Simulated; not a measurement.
# ZnCdS2: band edges against volume, part 2 of 4

How does the volume move the gap of ZnCdS2? The cell was relaxed beforehand at this level; its volume lies 2.5 % under that of the starting entry.

DFT PBEsol, scalar-relativistic, plane waves, PAW.

So far, gap on the ground-state mesh (eV): step 2 (tight relaxation) 1.38.

## 5. Effective masses, V/V0 1.06

The curvature is taken from levels at small steps around each extremum, in 13 directions and at two step lengths.

File input.yaml:

```yaml
crystal:
  lattice:
    - [4.0093910538, 0.0, 0.0]
    - [0.0, 4.0093910538, 0.0]
    - [0.0, 0.0, 5.7513505773]
  atoms:
    - { symbol: Zn, position: [0.0, 0.0, 0.5] }
    - { symbol: Cd, position: [0.5, 0.5, 0.0] }
    - { symbol: S, position: [0.5, 0.0, 0.2747129764] }
    - { symbol: S, position: [0.0, 0.5, 0.7252870236] }
kpoints:
  mp_grid: { grid: [8, 8, 6] }
hamiltonian:
  xc: pbesol
scf:
  occupations: { method: gaussian, width: 0.01 }
  n_extra_bands: 10
output:
  eigenvalues: true
  eigenstates:
    kpoints:
      - [0.0, 0.0, 0.0]
      - [0.005104915, 0.0, 0.0]
      - [0.0, 0.005104915, 0.0]
      - [0.0, 0.0, 0.007322847]
      - [0.00360972, 0.00360972, 0.0]
      - [0.00360972, -0.00360972, 0.0]
      - [0.00360972, 0.0, 0.005178035]
      - [0.00360972, 0.0, -0.005178035]
      [... 151 more points cut here ...]
checkpoint:
  read: start.run
  write: ck
  compress: false
  write_wavefunctions: false
  write_every: 100000
```

The run is started by

```sh
$ dft run input.yaml --threads 4 --pin off --max-ram 8192MiB --backend cpu --events-out ev --progress --plain --runs-dir out
```

Numbers of over 12 decimals in the logs are rounded to 6 here.

What it wrote:

```text
[...]
Crystal: 4 atoms, lattice volume = 92.454 Å³
Basis set: ecut = 420 eV, 1835 PW (Γ)
Bands: 32, of which v1, the nominal top of the filled ones, is band 22 counted from 1 (21 counted from 0)
Symmetry: 8 space group operations
[...]
k-points: 60 of 384 (time reversal used)
[...]
SCF iter   2: F=-13237.539362 eV  HF=-13237.539362 eV  |F-HF|=2.11e-10  |Δ(HF+E_count)|=   6.63e-8  Δρ=8.97e-7  dr2=3.60e-10  ethr=1.59e-12  ⟨swp⟩=5.2  Hψ=6293  notcnv=0
SCF 1 converged in 2 iterations: F = -13237.539362 eV  dr2 = 3.60e-10
[...]
SCF converged after 2 iterations
Free energy (F): -13237.539362 eV
[...]
Internal energy: -13237.539362 eV  (E = F + TS)
E sigma→0 (E₀):  -13237.539362 eV
Fermi energy:    6.452415 eV
[...]
--- Band table (eV; the first three rows and the last of 60) ---
  k-point 0: bands = [... 18 lower, 3.8615, 5.6985, 5.8457, 5.8457, 7.0591, 9.3304, 9.8882, 12.2265, ... 6 higher]
  k-point 1: bands = [... 18 lower, 3.9650, 5.1175, 5.6920, 5.6920, 7.7020, 9.4275, 9.9354, 11.8981, ... 6 higher]
  k-point 2: bands = [... 18 lower, 4.2421, 4.2421, 5.3208, 5.3208, 8.7244, 9.6788, 10.0106, 11.1963, ... 6 higher]
  k-point 59: bands = [... 18 lower, 3.3872, 3.4774, 3.4774, 3.5661, 11.0716, 11.2329, 11.2329, 11.4731, ... 6 higher]
```

The job ended after 9.8 s (4 threads of Arm Neoverse V2, shared host; peak memory 0.52 GiB; 38 s of CPU time).

Numbers from this step:

- gap: 1.213 eV
- least direct gap at the extrema: 1.213 eV

Principal masses from central differences at 0.008 and 0.03 1/Å; none where several bands meet, where no mass tensor could be fitted or where the gap at the point is too small for a parabola. Band extrema:

| band | point | k1 | k2 | k3 | valleys in the zone | degeneracy | E - E_VBM (eV) | direct gap there (eV) | m1 (m_e) | m2 (m_e) | m3 (m_e) | DOS mass of one valley (m_e) | conductivity mass (m_e) | non-parabolicity (1/eV) |
| --- | --- | --- | --- | --- | --- | --- | --- | --- | --- | --- | --- | --- | --- | --- |
| conduction | Γ | 0 | 0 | 0 | 1 | 1 | 1.213 | 1.213 | 0.125 | 0.125 | 0.136 | 0.128 | 0.128 | - |
| valence | Γ | 0 | 0 | 0 | 1 | 2 | 0 | 1.213 | - | - | - | - | - | - |
| valence | R | 0 | -0.5 | -0.5 | 2 | 1 | -0.5478 | 3.348 | 0.309 | 3.64 | 10.1 | 2.25 | 0.83 | - |

Cartesian directions of the cell. Directional masses, by row:

```csv
band,point,branch from the edge,offset from the edge (eV),m along 100 (m_e),m along 010 (m_e),m along 001 (m_e),m along 110 (m_e),m along 101 (m_e),m along 011 (m_e),m along 111 (m_e)
conduction,Γ,1,0,0.125,0.125,0.136,0.125,0.13,0.13,0.128
valence,Γ,1,0,3.66,3.66,0.78,0.797,1.29,1.29,0.791
valence,Γ,2,0,0.118,0.118,0.78,0.133,0.206,0.206,0.185
valence,R,1,0,0.308,3.54,9.41,0.567,0.597,5.26,0.839
```

The band alignment (eV, zero at the valence-band maximum):

```csv
,energy (eV)
conduction Γ,1.21
valence Γ,0.00
valence Γ,0.00
valence R,-0.55
```

At V/V0 = 1.06 the gap is 1.21 eV, from Γ to Γ.

## 6. Another volume, V/V0 1.03

The next volume of the series.

The cell differs from the one that the last finished run ended in (a 4.009 → 3.966 Å, b 4.009 → 3.966 Å, c 5.751 → 5.710 Å).

File input.yaml:

```yaml
crystal:
  lattice:
    - [3.966393657, 0.0, 0.0]
    - [0.0, 3.966393657, 0.0]
    - [0.0, 0.0, 5.7103983449]
  atoms:
    - { symbol: Zn, position: [0.0, 0.0, 0.5] }
    - { symbol: Cd, position: [0.5, 0.5, 0.0] }
    - { symbol: S, position: [0.5, 0.0, 0.2753819879] }
    - { symbol: S, position: [0.0, 0.5, 0.7246180121] }
kpoints:
  mp_grid: { grid: [8, 8, 6] }
hamiltonian:
  xc: pbesol
scf:
  occupations: { method: gaussian, width: 0.02 }
output:
  forces: true
  stress: true
  eigenvalues: true
relax:
  adjacent_minimum: "off"
  f_tol: 0.001
  max_steps: 60
  cell: { stress_tol: 0.02, fix: [volume] }
```

What it wrote:

```text
[...]
Crystal: 4 atoms, lattice volume = 89.838 Å³
Basis set: ecut = 420 eV, 1779 PW (Γ), exchange–correlation on 54×54×80 points (8 copies of the dense FFT grid, shifted against one another)
Bands: 27, of which v1, the nominal top of the filled ones, is band 22 counted from 1 (21 counted from 0)
Symmetry: 8 space group operations
[...]
k-points: 60 of 384 (time reversal used)
[...]
--- Relaxed structure (3 steps of the walk, 3 accepted, 1 SCFs on fresh bases) ---
[...]
cell:  # Å, volume = 89.8376 Å³
    - [3.969214, 0.0, 0]
    - [0.0, 3.969214, 0.0]
    - [0, 0.0, 5.702286]
  atoms:
    - { symbol: Zn, position: [0, 0.0, 0.5] }
    - { symbol: Cd, position: [0.500000, 0.500000, 0] }
    - { symbol: S, position: [0.500000, 0.0, 0.275049] }
    - { symbol: S, position: [0, 0.500000, 0.724951] }
[key lines of the parts left out:]
SCF converged after 6 iterations
Free energy (F): -13237.584160 eV
Fermi energy:    6.875783 eV
P = ⅓ Tr σ = -1.9152 GPa (-19.152 kbar)
```

The job ended after 12 s (4 threads; peak memory 0.46 GiB; 47 s of CPU time).

Relaxation path:

```csv
step,energy less that of the first step (eV),largest force component (eV/Å),pressure (GPa),volume (Å³)
1,0.0000,0.0200,-1.92,89.84
2,-0.0001,0.0037,-1.92,89.84
3,-0.0001,0.0007,-1.92,89.84
4*,-0.0001,0.0007,-1.92,89.84
```

Relaxation steps marked * repeat the geometry before them on a plane-wave basis chosen anew for their cell, so energy and pressure can jump there.

Forces are held to the 8 operations that the run works with; a distortion that breaks them can't arise in this run.

```
conventional cell, symmetrised  before  after  change
                         a (Å)   3.966  3.969  +0.1 %
                         b (Å)   3.966  3.969  +0.1 %
                         c (Å)   5.710  5.702  -0.1 %
              volume (Å³/atom)   22.46  22.46  +0.0 %
```

The relaxed structure:

```cif
data_structure
_symmetry_space_group_name_H-M 'P 1'
_symmetry_Int_Tables_number 1
_cell_length_a 3.9692
_cell_length_b 3.9692
_cell_length_c 5.7023
_cell_angle_alpha 90.000
_cell_angle_beta 90.000
_cell_angle_gamma 90.000
_cell_volume 89.84
loop_
_atom_site_label
_atom_site_type_symbol
_atom_site_fract_x
_atom_site_fract_y
_atom_site_fract_z
_atom_site_occupancy
Zn1 Zn 0.00000 0.00000 0.50000 1
Cd2 Cd 0.50000 0.50000 0.00000 1
S3 S 0.50000 0.00000 0.27505 1
S4 S 0.00000 0.50000 0.72495 1
```

## 7. Bands over the whole zone, band mesh 10×10×8, V/V0 1.03

File input.yaml:

```yaml
crystal:
  lattice:
    - [3.969214118, 0.0, 0.0]
    - [0.0, 3.969214118, 0.0]
    - [0.0, 0.0, 5.70228579]
  atoms:
    - { symbol: Zn, position: [0.0, 0.0, 0.5] }
    - { symbol: Cd, position: [0.5, 0.5, 0.0] }
    - { symbol: S, position: [0.5, 0.0, 0.2750494163] }
    - { symbol: S, position: [0.0, 0.5, 0.7249505837] }
kpoints:
  mp_grid: { grid: [8, 8, 6] }
  band_path:
    path:
      - [[0.0, 0.0, 0.0], [0.0, 0.5, 0.0], [0.5, 0.5, 0.0], [0.0, 0.0, 0.0], [0.0, 0.0, 0.5], [0.0, 0.5, 0.5], [0.5, 0.5, 0.5], [0.0, 0.0, 0.5]]
      - [[0.0, 0.5, 0.0], [0.0, 0.5, 0.5]]
      - [[0.5, 0.5, 0.0], [0.5, 0.5, 0.5]]
    npoints: 8
hamiltonian:
  xc: pbesol
scf:
  occupations: { method: gaussian, width: 0.01 }
  n_extra_bands: 10
output:
  eigenvalues: true
  boltztrap: { nscf_kmesh: [10, 10, 8] }
checkpoint:
  read: start.run
  write: ck
  compress: false
  write_wavefunctions: false
  write_every: 100000
```

What it wrote:

```text
[...]
Crystal: 4 atoms, lattice volume = 89.838 Å³
Basis set: ecut = 420 eV, 1763 PW (Γ)
Bands: 32, of which v1, the nominal top of the filled ones, is band 22 counted from 1 (21 counted from 0)
Symmetry: 8 space group operations
[...]
k-points: 60 of 384 (time reversal used)
[...]
--- Band table (eV; the first three rows and the last of 60) ---
  k-point 0: bands = [... 18 lower, 4.1460, 6.0678, 6.2286, 6.2286, 7.5228, 9.6705, 10.2961, 12.5981, ... 6 higher]
  k-point 1: bands = [... 18 lower, 4.2547, 5.4908, 6.0661, 6.0661, 8.1622, 9.7668, 10.3501, 12.2717, ... 6 higher]
  k-point 2: bands = [... 18 lower, 4.5455, 4.5768, 5.6747, 5.6747, 9.1955, 10.0294, 10.4326, 11.5742, ... 6 higher]
  k-point 59: bands = [... 18 lower, 3.6563, 3.7317, 3.7317, 3.8484, 11.5747, 11.6066, 11.6066, 11.9694, ... 6 higher]
[key lines of the parts left out:]
SCF converged after 3 iterations
Free energy (F): -13237.584256 eV
Fermi energy:    6.875720 eV
```

Run time: 9.3 s. Hardware: 4 threads; peak memory 0.46 GiB.

The electronic bands at the labelled points (eV, zero at the Fermi level of the run; v1 is the highest filled band, c1 the lowest empty one):

```
    point     v4     v3     v2     v1    c1    c2    c3    c4
        Γ  -2.73  -0.81  -0.65  -0.65  0.65  2.79  3.42  5.72
  halfway  -2.56  -2.36  -1.44  -0.83  2.28  3.34  4.78  5.35
        X  -3.17  -2.76  -1.73  -1.28  3.47  3.88  5.17  5.38
  halfway  -2.98  -2.67  -2.64  -2.16  3.49  3.53  4.17  4.42
        M  -2.83  -2.69  -2.69  -2.58  2.65  2.65  3.12  3.71
  halfway  -3.25  -2.94  -1.81  -1.69  3.06  3.91  4.69  4.99
        Γ  -2.73  -0.81  -0.65  -0.65  0.65  2.79  3.42  5.72
  halfway  -2.49  -1.84  -0.99  -0.99  1.80  3.01  3.52  5.07
        Z  -2.07  -2.07  -1.51  -1.51  3.06  3.13  3.93  3.93
  halfway  -1.91  -1.79  -1.68  -1.37  2.75  3.13  5.31  5.38
        R  -1.73  -1.53  -1.45  -1.23  2.19  2.33  5.68  6.17
  halfway  -3.03  -2.61  -2.00  -1.94  3.63  3.79  4.98  5.16
        A  -3.22  -3.14  -3.14  -3.03  4.70  4.73  4.73  5.09
  halfway  -3.01  -2.78  -1.69  -1.31  3.42  3.98  5.29  5.70
        Z  -2.07  -2.07  -1.51  -1.51  3.06  3.13  3.93  3.93
jump to X  -3.17  -2.76  -1.73  -1.28  3.47  3.88  5.17  5.38
  halfway  -2.25  -2.07  -1.73  -1.25  2.82  3.04  5.29  5.87
        R  -1.73  -1.53  -1.45  -1.23  2.19  2.33  5.68  6.17
jump to M  -2.83  -2.69  -2.69  -2.58  2.65  2.65  3.12  3.71
  halfway  -2.93  -2.93  -2.93  -2.90  3.43  3.43  3.80  4.26
        A  -3.22  -3.14  -3.14  -3.03  4.70  4.73  4.73  5.09
```

The electronic bands as a text plot (rows in eV, shown from -5.6 to 3.7 only):

```
    3.5 |+  + ++  ++ + ++   +++++++         +     ++ ++  +    +
    3.1 | ++ +     ++++ +++  +  ++++++     +        +++++++  ++
    2.7 |+          ++++   +  ++ ++   ++  +               +  +
    2.4 |   +                         ++++                 ++
    2.0 |  +                +   +
    1.6 |
    1.2 | +                  + +
    0.8 |+                    +
    0.4 |
    0.0 |
   -0.4 |
   -0.8 |****                ***
   -1.2 |  * ***           *** ***    ****         **    ****
   -1.5 | * *  **        ****     **********      ***********
   -1.9 |  * ** **      ***     *  **********    **    ** **
   -2.3 |   **   ***   **  *    ***       ** *   *  ***   *
   -2.7 |**** *********      *** **        **** *  **    *   **
   -3.1 | *    ****    ******      *        **** ***    *      **
   -3.5 |  ****          **       ***        ** **   ***
   -3.9 |     *         *        *   *               **
   -4.3 |      *****  **        *             ***  **          **
   -4.7 |     ***** **         *      *      *   ***     *   **
   -5.0 |*****     *   ********       *** ***    **       **
   -5.4 |           ***                **********          ******
         Γ     X     M        Γ   Z      R     A       Z|X R|M  A
```

On this path the gap is direct, 1.29 eV, with the valence top at Γ and the conduction bottom at Γ.

## 8. Curvature at the band edges, V/V0 1.03

input.yaml, the sections that differ from step 7:

```yaml
kpoints:
  mp_grid: { grid: [8, 8, 6] }
output:
  eigenvalues: true
  eigenstates:
    kpoints:
      - [0.0, 0.0, 0.0]
      - [0.00505376, 0.0, 0.0]
      - [0.0, 0.00505376, 0.0]
      - [0.0, 0.0, 0.007260376]
      - [0.003573548, 0.003573548, 0.0]
      - [0.003573548, -0.003573548, 0.0]
      - [0.003573548, 0.0, 0.005133861]
      - [0.003573548, 0.0, -0.005133861]
      [... 151 more points cut here ...]
# crystal, hamiltonian, scf, checkpoint: as in step 7
```

What it wrote:

```text
[...]
Crystal: 4 atoms, lattice volume = 89.838 Å³
Basis set: ecut = 420 eV, 1763 PW (Γ)
Bands: 32, of which v1, the nominal top of the filled ones, is band 22 counted from 1 (21 counted from 0)
Symmetry: 8 space group operations
[...]
k-points: 60 of 384 (time reversal used)
[...]
--- Band table (eV; the first three rows and the last of 60) ---
  k-point 0: bands = [... 18 lower, 4.1460, 6.0678, 6.2286, 6.2286, 7.5228, 9.6705, 10.2961, 12.5981, ... 6 higher]
  k-point 1: bands = [... 18 lower, 4.2547, 5.4908, 6.0661, 6.0661, 8.1622, 9.7668, 10.3501, 12.2717, ... 6 higher]
  k-point 2: bands = [... 18 lower, 4.5455, 4.5768, 5.6747, 5.6747, 9.1955, 10.0294, 10.4326, 11.5742, ... 6 higher]
  k-point 59: bands = [... 18 lower, 3.6563, 3.7317, 3.7317, 3.8484, 11.5747, 11.6066, 11.6066, 11.9694, ... 6 higher]
[key lines of the parts left out:]
SCF converged after 3 iterations
Free energy (F): -13237.584256 eV
Fermi energy:    6.875720 eV
```

It took 10 s on 4 threads; peak memory 0.51 GiB.

Principal masses from central differences at 0.008 and 0.03 1/Å; none where several bands meet, where no mass tensor could be fitted or where the gap at the point is too small for a parabola. Band extrema:

```csv
band,point,k1,k2,k3,valleys in the zone,degeneracy,E - E_VBM (eV),direct gap there (eV),m1 (m_e),m2 (m_e),m3 (m_e),DOS mass of one valley (m_e),conductivity mass (m_e),non-parabolicity (1/eV)
conduction,Γ,0,0,0,1,1,1.294,1.294,0.13,0.13,0.142,0.134,0.134,-
valence,Γ,0,0,0,1,2,0,1.294,-,-,-,-,-,-
valence,R,0,-0.5,-0.5,2,1,-0.5775,3.416,0.305,3.51,9.58,2.17,0.818,-
```

At V/V0 = 1.03 the gap is 1.29 eV, from Γ to Γ, against 1.21 eV (Γ to Γ) at 1.06.

## 9. Another volume, V/V0 0.97

The next volume of the series.

The cell differs from the one that the last finished run ended in (a 3.969 → 3.888 Å, b 3.969 → 3.888 Å, c 5.702 → 5.597 Å).

File input.yaml:

```yaml
crystal:
  lattice:
    - [3.8878304607, 0.0, 0.0]
    - [0.0, 3.8878304607, 0.0]
    - [0.0, 0.0, 5.5972912797]
  atoms:
    - { symbol: Zn, position: [0.0, 0.0, 0.5] }
    - { symbol: Cd, position: [0.5, 0.5, 0.0] }
    - { symbol: S, position: [0.5, 0.0, 0.2753819879] }
    - { symbol: S, position: [0.0, 0.5, 0.7246180121] }
kpoints:
  mp_grid: { grid: [8, 8, 6] }
hamiltonian:
  xc: pbesol
scf:
  occupations: { method: gaussian, width: 0.02 }
output:
  forces: true
  stress: true
  eigenvalues: true
relax:
  adjacent_minimum: "off"
  f_tol: 0.001
  max_steps: 60
  cell: { stress_tol: 0.02, fix: [volume] }
```

What it wrote:

```text
[...]
Crystal: 4 atoms, lattice volume = 84.604 Å³
Basis set: ecut = 420 eV, 1675 PW (Γ), exchange–correlation on 54×54×80 points (8 copies of the dense FFT grid, shifted against one another)
Bands: 27, of which v1, the nominal top of the filled ones, is band 22 counted from 1 (21 counted from 0)
Symmetry: 8 space group operations
[...]
k-points: 60 of 384 (time reversal used)
[...]
--- Relaxed structure (4 steps of the walk, 4 accepted, 1 SCFs on fresh bases) ---
[...]
cell:  # Å, volume = 84.6043 Å³
    - [3.885014, 0, 0]
    - [0, 3.885014, 0.0]
    - [0, 0.0, 5.605410]
  atoms:
    - { symbol: Zn, position: [0, 0.0, 0.5] }
    - { symbol: Cd, position: [0.5, 0.5, 0] }
    - { symbol: S, position: [0.5, 0, 0.275701] }
    - { symbol: S, position: [0, 0.5, 0.724299] }
[key lines of the parts left out:]
SCF converged after 5 iterations
Free energy (F): -13237.582291 eV
Fermi energy:    7.804849 eV
P = ⅓ Tr σ = 2.2601 GPa (22.601 kbar)
```

Run time: 13 s. Hardware: 4 threads; peak memory 0.45 GiB.

Step by step:

```
step  energy less that of the first step (eV)  largest force component (eV/Å)  pressure (GPa)  volume (Å³)
   1                                   0.0000                          0.0232            2.27        84.60
   2                                  -0.0001                          0.0048            2.26        84.60
   3                                  -0.0001                          0.0012            2.26        84.60
   4                                  -0.0001                          0.0000            2.26        84.60
  5*                                  -0.0001                          0.0000            2.26        84.60
```

Relaxation steps marked * repeat the geometry before them on a plane-wave basis chosen anew for their cell, so energy and pressure can jump there.

Forces are held to the 8 operations that the run works with; a distortion that breaks them can't arise in this run.

| conventional cell, symmetrised | before | after | change |
| --- | --- | --- | --- |
| a (Å) | 3.888 | 3.885 | -0.1 % |
| b (Å) | 3.888 | 3.885 | -0.1 % |
| c (Å) | 5.597 | 5.605 | +0.1 % |
| volume (Å³/atom) | 21.15 | 21.15 | +0.0 % |

(Part 2 of 4 ends here.)

[Launcher and loader lines and one remark on files are left out of these logs.]

[Logs are printed without paths, hosts, clocks, repeated set-up lines and the standing remarks that a program may print on its own settings, such as how far it seeks lower states.]

[Hosts, paths, dates, database ids (printed as entryN), source tags and the programs' standing remarks are cut or masked in the printed files.]
